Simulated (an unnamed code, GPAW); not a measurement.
# CuRhS2 (model structure): convergence and level of theory in optics

How far do the settings move the optical read-outs of CuRhS2 (model structure)? The cell was made here by substitution or stacking, whether or not such a phase is known. It was built so: All O replaced by S in the R-3m structure of CuRhO2. The cell is first relaxed with the unnamed code.

Program: GPAW 26.7.0. Level of theory: DFT, PBE, plane-wave PAW (GPAW data sets), scalar-relativistic, RPA, optical limit. Results are calculated unless marked as measured.

This is a report of a sequence of runs, with most program output left out.

## 1. The structure

Symmetry: R-3m, No. 166, trigonal system. The conventional cell has a = 3.607 Å, b = 3.607 Å, c = 20.133 Å, α = 90.00°, β = 90.00°, γ = 120.00°. Rh has 6 S at 2.36 Å nearest. Nearest to Cu lie 2 S at 2.23 Å. Nearest to S lie 1 Cu at 2.23 Å and 3 Rh at 2.36 Å. All O replaced by S in the R-3m structure of CuRhO2. Farther neighbours and most contacts between anions are not listed.

## 2. Relaxation

The structure was built or cut out here, so it is relaxed before any spectrum is computed.

This step: DFT, PBE, plane-wave PAW, default files, scalar-relativistic, relaxation (unnamed code).

Input file input.yaml:

```yaml
crystal:
  lattice:
    - [1.8033435975, 1.0411609115, 6.71097947]
    - [-1.8033435975, 1.0411609115, 6.71097947]
    - [0.0, -2.0823218229, 6.71097947]
  atoms:
    - { symbol: Rh, position: [0.5, 0.5, 0.5] }
    - { symbol: Cu, position: [0.0, 0.0, 0.0] }
    - { symbol: S, position: [0.889, 0.889, 0.889] }
    - { symbol: S, position: [0.111, 0.111, 0.111] }
kpoints:
  mp_grid: { grid: [7, 7, 7] }
scf:
  occupations: { method: fermi_dirac, width: 0.05 }
hamiltonian:
  xc: pbe
output:
  forces: true
  stress: true
relax:
  f_tol: 0.02
  max_steps: 50
  cell: {}
```

The run is started by

```bash
$ dft run input.yaml --threads 1 --pin off --max-ram 4096MiB --backend cpu --events-out ev --progress --plain --runs-dir out
```

Wall time 14 s (1 thread of AMD EPYC 9R14 (Zen 4), shared host); peak memory 0.48 GiB.

Step by step:

| step | energy less that of the first step (eV) | largest force component (eV/Å) | pressure (GPa) | volume (Å³) |
| --- | --- | --- | --- | --- |
| 1 | 0.0000 | 1.1539 | -0.70 | 75.60 |
| 2 | -0.0678 | 0.2735 | -1.16 | 74.60 |
| 3 | -0.0859 | 0.0087 | 0.04 | 73.97 |
| 4 | -0.0862 | 0.0008 | 0.02 | 74.10 |
| 5* | -0.0857 | 0.0006 | 0.02 | 74.10 |

Relaxation steps marked * repeat the geometry before them on a plane-wave basis chosen anew for their cell, so energy and pressure can jump there.

Forces are held to the 12 operations that the run works with; a distortion that breaks them can't arise in this run.

| conventional cell, symmetrised | before | after | change |
| --- | --- | --- | --- |
| a (Å) | 3.607 | 3.586 | -0.6 % |
| b (Å) | 3.607 | 3.586 | -0.6 % |
| c (Å) | 20.133 | 19.960 | -0.9 % |
| volume (Å³/atom) | 18.90 | 18.52 | -2.0 % |

The atoms that moved most (Å, as changes of fractional coordinates times the final cell):

| atom | dx | dy | dz | length |
| --- | --- | --- | --- | --- |
| S3 | 0.000 | 0.000 | 0.066 | 0.066 |
| S4 | 0.000 | 0.000 | -0.066 | 0.066 |

Final coordinates:

```xyz
4
Lattice="1.7930 1.0352 6.6532 -1.7930 1.0352 6.6532 0.0000 -2.0704 6.6532" Properties=species:S:1:pos:R:3 pbc="T T T"
Rh    0.0000    0.0000    9.9798
Cu    0.0000    0.0000    0.0000
S     0.0000    0.0000   17.8102
S     0.0000    0.0000    2.1495
```

The relaxation ends with a largest force component of 6.0e-4 eV/Å and a pressure of 0.02 GPa.

## 3. Ground state

First the ground state: is it a metal or has it a gap?

This step: DFT, PBE, plane-wave PAW (GPAW data sets), scalar-relativistic, ground state (GPAW 26.7.0).

Input file gs.py:

```python
from ase import Atoms
from ase.dft.bandgap import bandgap
from gpaw import GPAW, PW, FermiDirac

atoms = Atoms(['Rh', 'Cu', 'S', 'S'],
              cell=[[1.793032058092, 1.035207541405, 6.653223982100],
                    [-1.793032058092, 1.035207541405, 6.653223982100],
                    [0.000000000000, -2.070415082810, 6.653223982100]],
              scaled_positions=[[0.500000000000, 0.500000000000, 0.500000000000],
                                [1.000000000000, 1.000000000000, 1.000000000000],
                                [0.892307537000, 0.892307537000, 0.892307537000],
                                [0.107692463000, 0.107692463000, 0.107692463000]],
              pbc=[True, True, True])
atoms.calc = GPAW(mode=PW(450), xc='PBE', kpts={'size': (7, 7, 7), 'gamma': True},
                  occupations=FermiDirac(0.05), maxiter=150, txt='gs.txt')
print('energy (eV)', atoms.get_potential_energy())
print('Fermi level (eV)', atoms.calc.get_fermi_level())
print('valence electrons', atoms.calc.get_number_of_electrons())
print('gap (eV)', bandgap(atoms.calc, output=None)[0])
print('direct gap (eV)', bandgap(atoms.calc, direct=True, output=None)[0])
atoms.calc.write('gs.gpw')
```

The run is started by

```bash
$ OMP_NUM_THREADS=1 python gs.py
```

This step gave:

* energy: -20.46 eV
* Fermi energy: 5.904 eV
* gap on the k-mesh: 0.7090 eV
* direct gap on the mesh: 1.004 eV
* electrons: 38

There is a gap, 0.71 eV on this mesh (points off the mesh can give less), so no carriers' term is needed.

## 4. Bands for the response

The response needs many more empty bands than the density does.

This step: DFT, PBE, plane-wave PAW (GPAW data sets), scalar-relativistic, bands at fixed density (GPAW 26.7.0).

Input file nscf.py:

```python
from ase.dft.bandgap import bandgap
from gpaw import GPAW, FermiDirac

calc = GPAW('gs.gpw').fixed_density(kpts={'size': (8, 8, 8), 'gamma': True}, nbands=61, convergence={'bands': 55},
                                    occupations=FermiDirac(0.001), txt='nscf.txt')
print('gap (eV)', bandgap(calc, output=None)[0])
print('direct gap (eV)', bandgap(calc, direct=True, output=None)[0])
print('top band over the Fermi level (eV)', min(calc.get_eigenvalues(kpt=k)[54] for k in range(len(calc.get_ibz_k_points()))) - calc.get_fermi_level())
calc.write('full.gpw', mode='all')
```

The run is started by

```bash
$ OMP_NUM_THREADS=1 python nscf.py
```

This step gave:

| Property | Result |
| --- | --- |
| gap on the k-mesh | 0.8155 eV |
| direct gap on the mesh | 1.024 eV |

## 5. Dielectric function, RPA

Local fields let the induced charge screen the field inside the cell, which as a rule lowers ε, most along directions where the density is uneven.

This step: DFT, PBE, plane-wave PAW (GPAW data sets), scalar-relativistic, RPA, optical limit (GPAW 26.7.0).

Input file df.py:

```python
from gpaw.response.df import DielectricFunction

df = DielectricFunction('full.gpw', frequencies={'type': 'nonlinear', 'domega0': 0.03, 'omega2': 8},
                        ecut=50,
                        eta=0.1,
                        nbands=55,
                        txt='df.txt')
for direction in ['x', 'z']:
    df.get_dielectric_function(xc='RPA', direction=direction, filename=f'df_{direction}.csv')
```

The run is started by

```bash
$ OMP_NUM_THREADS=1 python df.py
```

Numbers from this step:

| Property | Result |
| --- | --- |
| electronic dielectric constant ε∞, mean over x, y and z (by symmetry where fewer were run) | 12.73 |

The Im ε has structure finer than the step of the table below, so its rows give means over 0.5 eV, whole bins alone (the curve runs from 0 to 15.0 eV). Peaks (eV: height): E ∥ x 2.28: 16.9; E ∥ z 1.49: 9.67, 3.51: 10.9, 5.08: 6.46, 7.04: 6.23.

Sum at mesh points, not converged in k; values under the direct gap are tails of Lorentzian lines. The Im ε by photon energy; means over each step:

| photon energy (eV) | E ∥ x | E ∥ z |
| --- | --- | --- |
| 0.5 | 0.275 | 0.440 |
| 1.0 | 1.80 | 4.38 |
| 1.5 | 6.64 | 8.73 |
| 2.0 | 13.5 | 7.98 |
| 2.5 | 14.2 | 7.18 |
| 3.0 | 11.2 | 8.18 |
| 3.5 | 9.00 | 9.90 |
| 4.0 | 7.26 | 8.79 |
| 4.5 | 7.75 | 6.59 |
| 5.0 | 6.70 | 5.74 |
| 5.5 | 4.22 | 4.70 |
| 6.0 | 2.86 | 4.31 |
| 6.5 | 2.86 | 4.38 |
| 7.0 | 3.16 | 5.49 |
| 7.5 | 3.62 | 4.84 |
| 8.0 | 3.07 | 3.98 |
| 8.5 | 3.36 | 4.11 |
| 9.0 | 3.27 | 3.50 |
| 9.5 | 2.55 | 3.52 |
| 10.0 | 2.39 | 2.94 |
| 10.5 | 2.26 | 2.74 |
| 11.0 | 2.55 | 2.40 |
| 11.5 | 2.72 | 2.24 |
| 12.0 | 2.64 | 1.42 |
| 12.5 | 2.31 | 1.11 |
| 13.0 | 1.84 | 0.851 |
| 13.5 | 1.78 | 0.849 |
| 14.0 | 1.63 | 0.914 |
| 14.5 | 1.35 | 0.922 |

## 6. Local-field cutoff, 100 eV

Local fields come from the short-wavelength part of the response; the cutoff sets how many plane waves describe it.

Input file df.py:

```python
from gpaw.response.df import DielectricFunction

df = DielectricFunction('full.gpw', frequencies={'type': 'nonlinear', 'domega0': 0.03, 'omega2': 8},
                        ecut=100,
                        eta=0.1,
                        nbands=55,
                        txt='df.txt')
for direction in ['z']:
    df.get_dielectric_function(xc='RPA', direction=direction, filename=f'df_{direction}.csv')
```

The run is started by

```bash
$ OMP_NUM_THREADS=1 python df.py
```

Read-outs, printed or worked out from the files:

- electronic dielectric constant ε∞ along z: 12.33

The Im ε has structure finer than the step of the table below, so its rows give means over 0.5 eV, whole bins alone (the curve runs from 0 to 15.0 eV). Peaks (eV: height): base run 1.49: 9.67, 3.51: 10.9, 5.08: 6.46, 7.04: 6.23; local-field cutoff, 100 eV 1.49: 9.39, 3.51: 10.8, 5.08: 6.33, 7.04: 6.31.

The runs together. Table of Im ε by photon energy; means over each step:

| photon energy (eV) | base run | local-field cutoff, 100 eV |
| --- | --- | --- |
| 0.5 | 0.440 | 0.429 |
| 1.0 | 4.38 | 4.26 |
| 1.5 | 8.73 | 8.49 |
| 2.0 | 7.98 | 7.82 |
| 2.5 | 7.18 | 7.07 |
| 3.0 | 8.18 | 8.07 |
| 3.5 | 9.90 | 9.83 |
| 4.0 | 8.79 | 8.72 |
| 4.5 | 6.59 | 6.50 |
| 5.0 | 5.74 | 5.61 |
| 5.5 | 4.70 | 4.62 |
| 6.0 | 4.31 | 4.20 |
| 6.5 | 4.38 | 4.33 |
| 7.0 | 5.49 | 5.53 |
| 7.5 | 4.84 | 4.94 |
| 8.0 | 3.98 | 4.03 |
| 8.5 | 4.11 | 4.13 |
| 9.0 | 3.50 | 3.52 |
| 9.5 | 3.52 | 3.55 |
| 10.0 | 2.94 | 3.02 |
| 10.5 | 2.74 | 2.78 |
| 11.0 | 2.40 | 2.42 |
| 11.5 | 2.24 | 2.27 |
| 12.0 | 1.42 | 1.44 |
| 12.5 | 1.11 | 1.11 |
| 13.0 | 0.851 | 0.851 |
| 13.5 | 0.849 | 0.848 |
| 14.0 | 0.914 | 0.912 |
| 14.5 | 0.922 | 0.933 |

ε∞ along z goes from 12.5 to 12.3.

## 7. Fewer bands

Transitions reach only as high as the empty bands summed, and the bands left out also lower the static response.

Input file df.py:

```python
from gpaw.response.df import DielectricFunction

df = DielectricFunction('full.gpw', frequencies={'type': 'nonlinear', 'domega0': 0.03, 'omega2': 8},
                        ecut=50,
                        eta=0.1,
                        nbands=31,
                        txt='df.txt')
for direction in ['x']:
    df.get_dielectric_function(xc='RPA', direction=direction, filename=f'df_{direction}.csv')
```

The run is started by

```bash
$ OMP_NUM_THREADS=1 python df.py
```

This step gave:

- electronic dielectric constant ε∞ along x: 12.71

The runs together. The Im ε by photon energy; read off at these points:

| photon energy (eV) | base run | fewer bands |
| --- | --- | --- |
| 0.00 | 0 | 0 |
| 0.50 | 0.255 | 0.254 |
| 1.00 | 1.65 | 1.65 |
| 1.50 | 6.72 | 6.70 |
| 2.00 | 14.3 | 14.2 |
| 2.28 | 16.9 | 16.9 |
| 2.50 | 14.1 | 14.1 |
| 3.00 | 11.5 | 11.4 |
| 3.50 | 8.84 | 8.83 |
| 4.00 | 7.07 | 7.07 |
| 4.50 | 7.64 | 7.63 |
| 4.65 | 8.09 | 8.10 |
| 5.00 | 6.53 | 6.58 |
| 5.50 | 4.01 | 4.11 |
| 6.00 | 2.86 | 2.92 |
| 6.50 | 2.77 | 2.81 |
| 7.00 | 3.20 | 3.23 |
| 7.50 | 3.90 | 3.94 |
| 8.00 | 2.86 | 2.88 |
| 8.50 | 3.54 | 3.57 |
| 9.00 | 3.59 | 3.63 |
| 9.50 | 2.63 | 2.67 |
| 10.00 | 2.43 | 2.47 |
| 10.50 | 2.28 | 2.33 |
| 11.00 | 2.54 | 2.58 |
| 11.50 | 2.65 | - |
| 12.00 | 2.61 | - |
| 12.50 | 2.31 | - |
| 13.00 | 1.88 | - |
| 13.50 | 1.76 | - |
| 14.00 | 1.66 | - |
| 14.50 | 1.36 | - |

ε∞ along x goes from 12.8 to 12.7.

## 8. One more variant

In this try the input is made faulty on purpose, to show what that does.

This step: DFT, PBE, plane-wave PAW (GPAW data sets), scalar-relativistic, linear-response TDDFT with the alda2 kernel, optical limit (GPAW 26.7.0).

Input file df.py:

```python
from gpaw.response.df import DielectricFunction

df = DielectricFunction('full.gpw', frequencies={'type': 'nonlinear', 'domega0': 0.03, 'omega2': 8},
                        ecut=50,
                        eta=0.1,
                        nbands=55,
                        txt='df.txt')
for direction in ['x']:
    df.get_dielectric_function(xc='ALDA2', direction=direction, filename=f'df_{direction}.csv')
```

The run is started by

```bash
$ OMP_NUM_THREADS=1 python df.py
```

The run ended with an error.

The fault put into the input: a kernel that the program lacks.

The cure is a kernel that the program knows, such as RPA or ALDA.

## 9. Long-range kernel, α = 0.35 with scissors of 1 eV

The long-range kernel −α/q² adds an attraction of electron and hole with one typed parameter; it suits continuum excitons, not bound series.

This step: DFT, PBE, plane-wave PAW (GPAW data sets), scalar-relativistic, linear-response TDDFT with the long-range kernel, α = 0.35, optical limit (GPAW 26.7.0).

df.py, as its differences from that of step 8:

```diff
@@ -6,4 +6,5 @@
                         nbands=55,
+                        eshift=1,
                         txt='df.txt')
 for direction in ['x']:
-    df.get_dielectric_function(xc='ALDA2', direction=direction, filename=f'df_{direction}.csv')
+    df.get_dielectric_function(xc='LR0.35', direction=direction, filename=f'df_{direction}.csv')
```

The run is started by

```bash
$ OMP_NUM_THREADS=1 python df.py
```

This step gave:

| Item | Value |
| --- | --- |
| electronic dielectric constant ε∞ along x | 12.73 |

The sum runs over mesh points 0.26 Å⁻¹ apart with no interpolation, so peaks are partly noise of the mesh and static values carry its error.

The runs together. Im ε against photon energy; read off at these points:

| photon energy (eV) | base run | long-range kernel, α = 0.35 with scissors of 1 eV |
| --- | --- | --- |
| 0.00 | 0 | 0 |
| 0.50 | 0.255 | 0.117 |
| 1.00 | 1.65 | 0.292 |
| 1.50 | 6.72 | 0.711 |
| 2.00 | 14.3 | 4.42 |
| 2.28 | 16.9 | 12.3 |
| 2.50 | 14.1 | 18.5 |
| 2.90 | 11.5 | 26.3 |
| 3.00 | 11.5 | 24.2 |
| 3.50 | 8.84 | 13.9 |
| 4.00 | 7.07 | 11.3 |
| 4.50 | 7.64 | 8.10 |
| 4.65 | 8.09 | 7.38 |
| 5.00 | 6.53 | 6.67 |
| 5.50 | 4.01 | 7.28 |
| 6.00 | 2.86 | 5.74 |
| 6.50 | 2.77 | 3.41 |
| 7.00 | 3.20 | 2.61 |
| 7.50 | 3.90 | 2.70 |
| 8.00 | 2.86 | 3.18 |
| 8.50 | 3.54 | 3.72 |
| 9.00 | 3.59 | 2.75 |
| 9.50 | 2.63 | 3.38 |
| 10.00 | 2.43 | 3.36 |
| 10.50 | 2.28 | 2.46 |
| 11.00 | 2.54 | 2.31 |
| 11.50 | 2.65 | 2.19 |
| 12.00 | 2.61 | 2.49 |
| 12.50 | 2.31 | 2.54 |
| 13.00 | 1.88 | 2.43 |
| 13.50 | 1.76 | 2.14 |
| 14.00 | 1.66 | 1.74 |
| 14.50 | 1.36 | 1.65 |

ε∞ along x goes from 12.8 to 12.7. Kernel and scissors change together here, so their effects are mixed.

## 10. Broadening, 0.3 eV

The broadening is typed; it stands in for lifetimes and for the finite mesh, and it sets peak heights.

This step: DFT, PBE, plane-wave PAW (GPAW data sets), scalar-relativistic, RPA, optical limit (GPAW 26.7.0).

Input file df.py:

```python
from gpaw.response.df import DielectricFunction

df = DielectricFunction('full.gpw', frequencies={'type': 'nonlinear', 'domega0': 0.03, 'omega2': 8},
                        ecut=50,
                        eta=0.3,
                        nbands=55,
                        txt='df.txt')
for direction in ['x']:
    df.get_dielectric_function(xc='RPA', direction=direction, filename=f'df_{direction}.csv')
```

The run is started by

```bash
$ OMP_NUM_THREADS=1 python df.py
```

This step gave:

```
electronic dielectric constant ε∞ along x : 12.69
```

The runs together. Im ε against photon energy; read off at these points:

| photon energy (eV) | base run | broadening, 0.3 eV |
| --- | --- | --- |
| 0.00 | 0 | 0 |
| 0.50 | 0.255 | 0.702 |
| 1.00 | 1.65 | 2.46 |
| 1.50 | 6.72 | 6.41 |
| 2.00 | 14.3 | 11.4 |
| 2.28 | 16.9 | 12.8 |
| 2.32 | 16.8 | 12.8 |
| 2.50 | 14.1 | 12.2 |
| 3.00 | 11.5 | 10.4 |
| 3.50 | 8.84 | 8.64 |
| 4.00 | 7.07 | 7.27 |
| 4.50 | 7.64 | 7.13 |
| 4.65 | 8.09 | 7.03 |
| 5.00 | 6.53 | 6.22 |
| 5.50 | 4.01 | 4.40 |
| 6.00 | 2.86 | 3.25 |
| 6.50 | 2.77 | 3.05 |
| 7.00 | 3.20 | 3.22 |
| 7.50 | 3.90 | 3.45 |
| 8.00 | 2.86 | 3.13 |
| 8.50 | 3.54 | 3.24 |
| 9.00 | 3.59 | 3.12 |
| 9.50 | 2.63 | 2.63 |
| 10.00 | 2.43 | 2.44 |
| 10.50 | 2.28 | 2.34 |
| 11.00 | 2.54 | 2.50 |
| 11.50 | 2.65 | 2.60 |
| 12.00 | 2.61 | 2.51 |
| 12.50 | 2.31 | 2.24 |
| 13.00 | 1.88 | 1.89 |
| 13.50 | 1.76 | 1.77 |
| 14.00 | 1.66 | 1.61 |
| 14.50 | 1.36 | 1.38 |

ε∞ along x goes from 12.8 to 12.7.

## 11. The ladder

Missteps, static runs and runs along another axis are left out of this table.

The series side by side:

| no. | run | electronic dielectric constant ε∞ along x |
| --- | --- | --- |
| 1 | dielectric function, RPA | 12.85 |
| 2 | fewer bands | 12.71 |
| 3 | long-range kernel, α = 0.35 with scissors of 1 eV | 12.73 |
| 4 | broadening, 0.3 eV | 12.69 |

## 12. Outcome

| Quantity | Value |
| --- | --- |
| electronic dielectric constant ε∞, mean over x, y and z (by symmetry where fewer were run) (RPA) | 12.7 |

**Reading.** ε∞, missteps apart, moves most in “local-field cutoff, 100 eV, E ∥ z” (-1 %), “broadening, 0.3 eV, E ∥ x” (-1 %) and “fewer bands, E ∥ x” (-1 %). It changes by under 1 % in “long-range kernel, α = 0.35 with scissors of 1 eV, E ∥ x”. On the mesh the gap is 0.82 eV and the least direct gap 1.02 eV, so on this mesh the band edges lie at different points. In the base spectrum excitons and phonon-assisted transitions are missing; PBE gaps are as a rule too small, which pulls the onset down and ε∞ up. Long-range and bootstrap kernels model the attraction of electron and hole only roughly. In this version of GPAW the matrix elements of the optical limit are incomplete, which can lower ε − 1 by up to a tenth where first-row anions or d states rule, and shift it by more in d metals. In the base run the sum runs over mesh points 0.26 Å⁻¹ apart with no interpolation, so peaks are partly noise of the mesh; over so small a direct gap single mesh points weigh heavily, so ε∞, n and their changes from run to run can be far off.

[Machine, clock and banner lines and Python warnings are left out of the logs.]

[Logs are printed without paths, hosts, clocks, repeated set-up lines and the standing remarks that a program may print on its own settings, such as how far it seeks lower states.]

[Hosts, paths, dates, database ids (printed as entryN), source tags and the programs' standing remarks are cut or masked in the printed files.]
